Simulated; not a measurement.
# A failed many-body run on SnSe2 (P-3m1)

Aim: the G0W0 gap of SnSe2 (P-3m1). The first input has a fault.

Main program and level: unnamed code; G0W0 on PBE, plane waves, PAW; PAW set soft_1.

## 1. Starting point

It takes space group P-3m1 (No. 164, trigonal). The conventional cell has a = 3.811 Å, b = 3.811 Å, c = 6.136 Å, α = 90.00°, β = 90.00°, γ = 120.00°. Nearest to Sn lie 6 Se at 2.72 Å. Se has 3 Sn at 2.72 Å nearest. Farther neighbours and most contacts between anions are not listed.

Geometry: measured cell, ions relaxed with PBE. The runs that relaxed it are not among those shown.

## 2. First try

Contents of input.yaml:

```yaml
crystal:
  lattice:
    - [3.811, 0.0, 0.0]
    - [-1.9055, 3.3004228138, 0.0]
    - [0.0, 0.0, 6.136]
  atoms:
    - { symbol: Sn, position: [0.0, 0.0, 0.0] }
    - { symbol: Se, position: [0.3333333333, 0.6666666667, 0.2614399677] }
    - { symbol: Se, position: [0.6666666667, 0.3333333333, 0.7385600323] }
kpoints:
  mp_grid: { grid: [6, 6, 2] }
hamiltonian:
  xc: pbe
  pseudopotentials: { kind: paw, paw: { folder: soft_1 } }
scf:
  occupations: { method: fixed }
gw:
  n_empty_bands: 125
  ecut_chi: 10
  qp_bands: [v2, c2]
  qp_kpoints: band_edges
  screening: { model: contour_deformation }
```

Command:

```console
> dft run input.yaml --threads 3 --pin off --max-ram 92160MiB --backend cuda --events-out ev --progress --plain --runs-dir out --devices 1 --max-vram 13GiB
```

Numbers of over 12 decimals in the logs are rounded to 6 here.

The log of the run:

```text
GPUs: using 1 of 1 available (devices: 1).
Engine: dft, x86_64-unknown-linux-gnu
Pseudopotentials: kind: paw
Pseudopotential: Sn, paw, valence charge 14, recommended cutoff 420 eV (normal), soft_1/Sn.paw
Pseudopotential: Se, paw, valence charge 16, recommended cutoff 420 eV (normal), soft_1/Se.paw
Functional definition: PBE
  parameter kappa = 0.804
  parameter beta = 0.066725
  exchange = pbe_x(kappa = kappa, mu = beta*pi^2/3)
  correlation = pbe_c(beta = beta)
device memory: the entry about to start is reckoned to put 0.7 GiB on a device that reports 63.1 GiB free (of which the cap on the GPU budget leaves the run 13.0 GiB)
GPU FFT provider: cuFFT
GPU libraries: cuBLAS 13.8.2, cuFFT 12.4.0, cuSOLVER 12.3.4
Crystal: 3 atoms, lattice volume = 77.178 Å³
Basis set: ecut = 420 eV, 1485 PW (Γ)
Bands: 28, of which v1, the nominal top of the filled ones, is band 23 counted from 1 (22 counted from 0)
Symmetry: 12 space group operations
Space group: P-3m1 (ITA 164), of the structure as read, at distance tolerance 4.3e-5 Å
k-points: 14 of 72
Non-local potential: Sn, projectors of the file, l = 0: 2, l = 1: 2, l = 2: 2, l = 3: 1
Non-local potential: Se, projectors of the file, l = 0: 2, l = 1: 2, l = 2: 3, l = 3: 1
PAW form: soft (Blöchl's): semilocal exchange-correlation on the pseudo side does not see the compensation charge
PAW one-centre angular grid: Sn, 590 points (default); XC on 64 Gauss nodes
PAW one-centre angular grid: Se, 590 points (default); XC on 64 Gauss nodes
Initial density: superposition of atomic densities (chi_scale 0.1, normalization cell, long waves kept (reshape's long-wave potential 0.10 eV rms))
Initial wavefunctions: pseudopotential atomic-orbital guess
GPU buffer pool allocated for 32805 grid points (all kernels)
GPU transforms: local potential and band sums: pruned to the plane-wave sphere, on 25×25×45
Functional: x = pbe(κ = 0.804, μ = 0.219515), c = pbe(β = 0.066725)
SCF iter   1: F=—  HF=-16963.829769 eV  |F-HF|=—  |Δ(HF+E_count)|=         —  Δρ=3.24e-2  dr2=1.67e0  ethr=3.10e-3  ⟨swp⟩=5.0  Hψ=1439  notcnv=0  defer=38
preconditioner: auto → Resta (q_TF=auto, 2.503 Å⁻¹)  ε∞=4.0  [insulator: Δε(μ)=0.622 eV  Ē_g=9.786 eV  n_scr=22 (ndim 8)  ℏωp=16.9 eV  f_vac=0.027  ε∞_Penn≈4.0]
SCF iter   2: F=—  HF=-16963.475685 eV  |F-HF|=—  |Δ(HF+E_count)|=   3.54e-1  Δρ=1.63e-2  dr2=2.37e-1  ethr=3.10e-3  ⟨swp⟩=2.0  Hψ=566  notcnv=0  defer=16
SCF iter   3: F=—  HF=-16963.425991 eV  |F-HF|=—  |Δ(HF+E_count)|=   4.97e-2  Δρ=5.33e-3  dr2=1.79e-2  ethr=5.14e-4  ⟨swp⟩=2.0  Hψ=474  notcnv=0  defer=38
SCF iter   4: F=—  HF=-16963.426173 eV  |F-HF|=—  |Δ(HF+E_count)|=   1.82e-4  Δρ=1.08e-3  dr2=1.36e-3  ethr=3.90e-5  ⟨swp⟩=2.0  Hψ=722  notcnv=0  defer=40
SCF iter   5: F=—  HF=-16963.426364 eV  |F-HF|=—  |Δ(HF+E_count)|=   1.90e-4  Δρ=5.10e-4  dr2=2.05e-4  ethr=2.95e-6  ⟨swp⟩=2.0  Hψ=730  notcnv=0  defer=40
SCF iter   6: F=—  HF=-16963.426670 eV  |F-HF|=—  |Δ(HF+E_count)|=   3.06e-4  Δρ=1.34e-4  dr2=1.73e-5  ethr=4.47e-7  ⟨swp⟩=3.0  Hψ=730  notcnv=0  defer=40
SCF iter   7: F=—  HF=-16963.426703 eV  |F-HF|=—  |Δ(HF+E_count)|=   3.33e-5  Δρ=4.07e-5  dr2=1.25e-6  ethr=3.77e-8  ⟨swp⟩=3.0  Hψ=756  notcnv=0  defer=17
SCF iter   8: F=-16963.426708 eV  HF=-16963.426708 eV  |F-HF|=1.97e-7  |Δ(HF+E_count)|=   4.22e-6  Δρ=7.86e-6  dr2=9.42e-8  ethr=2.17e-10  ⟨swp⟩=8.1  Hψ=1816  notcnv=0
SCF 1 converged in 8 iterations: F = -16963.426708 eV  dr2 = 9.42e-8
[...]
device memory: the entry about to start is reckoned to put 0.8 GiB on a device that reports 60.9 GiB free (of which the cap on the GPU budget leaves the run 13.0 GiB)
NSCF: frozen V_eff on 14 k-points, pencils in batches of 32, up to order 112
[...]
device memory: the entry about to start is reckoned to put 3.1 GiB on a device that reports 59.1 GiB free (of which the cap on the GPU budget leaves the run 13.0 GiB)
NSCF: frozen V_eff on 14 k-points
G₀W₀ screening: q 1/14
[... further progress lines ...]
SCF converged after 8 iterations
Free energy (F): -16963.426708 eV
Harris-Foulkes:  -16963.426708 eV  (|F-HF|=1.97e-7)
Internal energy: -16963.426708 eV  (E = F + TS)
E sigma→0 (E₀):  -16963.426708 eV
Fermi energy:    7.886472 eV
--- Per-component energies (eV) ---
  E_band       = -866.954571
  E_kinetic    = 390.048804
  E_local      = -6546.937552  (includes V_loc(G=0)·N_el)
  E_nonlocal   = -563.574110
  E_hartree    = 3408.526551
  E_xc         = -295.614412
  E_vxc        = -260.572693  (∫ρ·V_xc dr)
  E_paw        = -8631.687221  (= ΣΔE_a)
  E_vpaw       = -702.968257  (= ΣTr[D̂ρ^β])
  E_aug_tail   = -0.000477  (compensation charges beyond the density's cutoff)
  E_ewald      = -4724.188291
  E_smearing   = -0.000000  (= −TS)
  E_closure    = 0.000000  (closes the sum)
  Σ components = -16963.426708   (vs F -16963.426708, Δ=0.00e0)
--- Band table (eV; the first three rows and the last of 14) ---
  k-point 0: bands = [... 19 lower, 7.4037, 7.6099, 7.6099, 7.7861, 8.8792, 11.0734, 12.6075, 12.6075, ... 1 higher]
  k-point 1: bands = [... 19 lower, 7.2661, 7.2661, 7.8237, 7.8237, 10.4989, 10.9433, 12.2894, 12.2894, ... 1 higher]
  k-point 2: bands = [... 19 lower, 6.3815, 6.5909, 7.8488, 7.8865, 10.1140, 11.6588, 12.6658, 12.9671, ... 1 higher]
  k-point 13: bands = [... 19 lower, 3.7753, 4.2249, 7.5312, 7.5312, 10.1897, 12.2193, 12.2193, 13.7621, ... 1 higher]
--- G₀W₀: contour deformation, 7 samples at zero and on the imaginary axis and 1 off it, 72 q-points, 125 empty bands' worth ---
  eigenvalues of the whole cell's RPA ε∞ on this k-mesh (on a slab, of 1 + 4πα/V) = 12.0674, 15.2216, 15.2216; static W/v taken at q = 0 is 0.074292
  bands read: the sum over 148 bands ends inside a degenerate multiplet in 2 slots, whose members it reads at an even weight; the widest, k=1: bands 148 to 149 (counted from 1) at 1/2 each
  gw.qp_kpoints: band_edges: 12 of 14 stored k-points solved, in 1 pass; an edge of the gap read off the rows below is read off those points alone
    valence top: of the k-points left out ik 9 came nearest to being solved in a further pass, in band 23 (counted from 1, as in the quasiparticle table): it holds the edge there only if its correction is more favourable than any solved in that band by at least 0.785 eV; those differ by 0.193 eV
    conduction bottom: of the k-points left out ik 10 came nearest to being solved in a further pass, in band 24 (counted from 1, as in the quasiparticle table): it holds the edge there only if its correction is more favourable than any solved in that band by at least 0.663 eV; those differ by 0.325 eV
  `?` marks the rows in doubt; gw_qp.tsv's column doubts and the gw_qp event give each row's grounds
    ik  band        ε_KS         Σx   Σc(E_QP)       V_xc       Z   E_QP_lin       E_QP  E_QP is
     0    22      7.6099   -17.4734     2.2505   -15.4210  0.7731     7.8069     7.8080  root
     0    23      7.7861   -17.8193     2.4950   -15.5486  0.7727     8.0090     8.0104  root
     0    24      8.8792   -11.8789    -2.4236   -15.2118  0.8008     9.8211     9.7885  root
     0    25     11.0734    -8.1573    -3.2991   -12.2757  0.8037    11.9227    11.8926  root
     1    22      7.8237   -17.5617     2.1435   -15.6369  0.7788     8.0412     8.0424  root
     1    23      7.8237   -17.5617     2.1435   -15.6369  0.7788     8.0412     8.0424  root
     1    24     10.4989   -12.2228    -2.8552   -16.0962  0.7702    11.5479    11.5172  root ?
     1    25     10.9433    -8.4641    -3.2967   -12.6173  0.8003    11.8280    11.7998  root
     2    22      7.8488   -17.6188     2.3632   -15.4577  0.7745     8.0498     8.0509  root
     2    23      7.8865   -17.6105     2.1964   -15.6404  0.7794     8.1116     8.1128  root
     2    24     10.1140   -12.3758    -2.6825   -16.0196  0.7760    11.1128    11.0753  root
     2    25     11.6588    -8.3509    -3.4466   -12.6618  0.7969    12.5547    12.5231  root
     3    22      6.7739   -16.9153     2.5559   -14.4888  0.7481     6.9024     6.9033  root
     3    23      7.6552   -17.3739     2.2431   -15.3134  0.7739     7.8370     7.8379  root
     3    24     10.0110   -11.4160    -2.7648   -15.0948  0.7807    10.9570    10.9250  root
[...]
12    25     14.1571    -9.6046    -4.1146   -14.8644  0.7569    15.2591    15.3023  root
    13    22      7.5312   -17.4529     2.4059   -15.1998  0.7679     7.6833     7.6840  root
    13    23      7.5312   -17.4529     2.4059   -15.1998  0.7679     7.6833     7.6840  root
    13    24     10.1897   -11.8843    -3.0743   -15.8868  0.7592    11.1621    11.1178  root
    13    25     12.2193    -7.9169    -3.5796   -12.2837  0.7858    13.0318    13.0065  root
```

Wall time 14 s (1 × NVIDIA H100 80GB HBM3 (shared by 6 runs) with 3 threads of AMD EPYC 7R13 (Zen 3), shared host); peak memory 1.1 GiB.

Q: What is the fault?

The run ended normally, though the input holds a fault or crude settings.

The fault: screening cutoff of 10 eV. Nearly all local fields and short-range correlation are left out.

It printed a gap of 1.22 eV, which is an artefact of the settings.

## 3. A better input

G0W0 replaces the xc potential by the self-energy, built once from these orbitals. Only a window of levels is corrected, while the sums run over the empty bands that the input names. This step takes PAW set soft_1 files.

input.yaml: that of step 2 with these lines changed.

```diff
@@ -10,3 +10,3 @@
 kpoints:
-  mp_grid: { grid: [6, 6, 2] }
+  mp_grid: { grid: [6, 6, 4] }
 hamiltonian:
@@ -17,4 +17,4 @@
 gw:
-  n_empty_bands: 125
-  ecut_chi: 10
+  n_empty_bands: 230
+  ecut_chi: 120
   qp_bands: [v2, c2]
```

The log of the run:

```text
GPUs: using 1 of 1 available (devices: 1).
[...]
GPU FFT provider: cuFFT
GPU libraries: cuBLAS 13.8.2, cuFFT 12.4.0, cuSOLVER 12.3.4
Crystal: 3 atoms, lattice volume = 77.178 Å³
Basis set: ecut = 420 eV, 1485 PW (Γ)
Bands: 28, of which v1, the nominal top of the filled ones, is band 23 counted from 1 (22 counted from 0)
[... 1 set-up line as in the run before ...]
[...]
k-points: 24 of 144
[...]
GPU buffer pool allocated for 32805 grid points (all kernels)
[...]
SCF iter   1: F=—  HF=-16963.819844 eV  |F-HF|=—  |Δ(HF+E_count)|=         —  Δρ=3.23e-2  dr2=1.66e0  ethr=3.10e-3  ⟨swp⟩=5.0  Hψ=2578  notcnv=0  defer=67
[...]
SCF iter   8: F=-16963.419068 eV  HF=-16963.419068 eV  |F-HF|=1.94e-7  |Δ(HF+E_count)|=   4.23e-6  Δρ=7.68e-6  dr2=8.43e-8  ethr=2.17e-10  ⟨swp⟩=7.8  Hψ=3157  notcnv=0
SCF 1 converged in 8 iterations: F = -16963.419068 eV  dr2 = 8.43e-8
[...]
0    22      7.6111   -17.4925     1.6488   -15.4207  0.7215     7.1810     7.1883  root
     0    23      7.7880   -17.6626     1.6583   -15.5492  0.7305     7.3263     7.3331  root
     0    24      8.8794   -11.9369    -3.1384   -15.2112  0.7699     9.0155     9.0152  root
     0    25     11.0728    -8.1307    -4.0547   -12.2763  0.7749    11.1639    11.1637  root
     1    22      7.7348   -17.5248     1.5659   -15.5328  0.7261     7.3025     7.3088  root
     1    23      7.7348   -17.5248     1.5659   -15.5328  0.7261     7.3025     7.3088  root
     1    24      9.8595   -12.3035    -3.3000   -15.7335  0.7539     9.9900     9.9895  root
     1    25     11.0538    -8.4206    -4.0705   -12.5975  0.7730    11.1605    11.1602  root
[...]
23    22      7.5327   -17.3922     1.7299   -15.1997  0.7218     7.0616     7.0702  root
    23    23      7.5327   -17.3922     1.7299   -15.1997  0.7218     7.0616     7.0702  root
    23    24     10.1903   -11.9121    -3.8127   -15.8864  0.7150    10.3523    10.3518  root
    23    25     12.2199    -7.9741    -4.2169   -12.2840  0.7711    12.3130    12.3128  root
[key lines of the parts left out:]
SCF converged after 8 iterations
Free energy (F): -16963.419068 eV
Fermi energy:    7.889192 eV
```

Elapsed: 40 s, on 1 × NVIDIA H100 80GB HBM3 (shared by 6 runs) with 3 threads; peak memory 1.5 GiB.

Numbers from this step:

```
bands summed                                 : 253
RPA ε∞ on this mesh (eigenvalues)            : 11.01, 14.42, 14.42
plane waves in the screening matrix          : 245
q-points in the mesh                         : 144
G0W0 gap on the mesh                         : 1.168 eV
k of the valence top                         : 0, 0.1667, -0.25
k of the conduction bottom                   : 0, -0.5, -0.5
starting gap on the mesh                     : 0.7024 eV
Z at the valence top                         : 0.7291
Z at the conduction bottom                   : 0.7526
least direct G0W0 gap on the computed points : 1.682 eV
```

The gap on the mesh goes from 0.70 eV to 1.17 eV, a correction of +0.47 eV. Between the two edge states, bare exchange in place of the xc potential would open the gap by 4.81 eV, and correlation takes back 4.34 eV.

## 4. What came out

| Property | Result |
| --- | --- |
| first try | converged after 14 s |
| better run | G0W0 gap on the mesh 1.17 eV (6×6×4 mesh, 230 empty bands, screening to 120 eV, PAW set soft_1 files) |

**Reading.** The second run differs in: mesh, empty bands and screening cutoff (eV). Bands and cutoff are finite, so the gap is not at the basis limit. The miss can reach some tenths of an eV and take either sign; the mesh is an error of its own. The 6×6×4 mesh is coarse for this cell (its supercell is 23 Å along the shortest edge). The RPA ε∞ on it, from the PBE start, is 11.01 and 14.42; such meshes misread the long-range screening, most where the gap is narrow. The many-body steps are scalar-relativistic: spin-orbit coupling is not in them.

[Paths, hosts, dates, memory and timing lines, banners, echoed tables and standing remarks are left out of the program output.]

[Logs are printed without paths, hosts, clocks, repeated set-up lines and the standing remarks that a program may print on its own settings, such as how far it seeks lower states.]

[Runs of the session that timed out or met a known fault of the program may be left out.]

[Cells called generated may have been cut or substituted from an entry of the Crystallography Open Database or the Materials Project.]

[Hosts, paths, dates, database ids (printed as entryN), source tags and the programs' standing remarks are cut or masked in the printed files.]
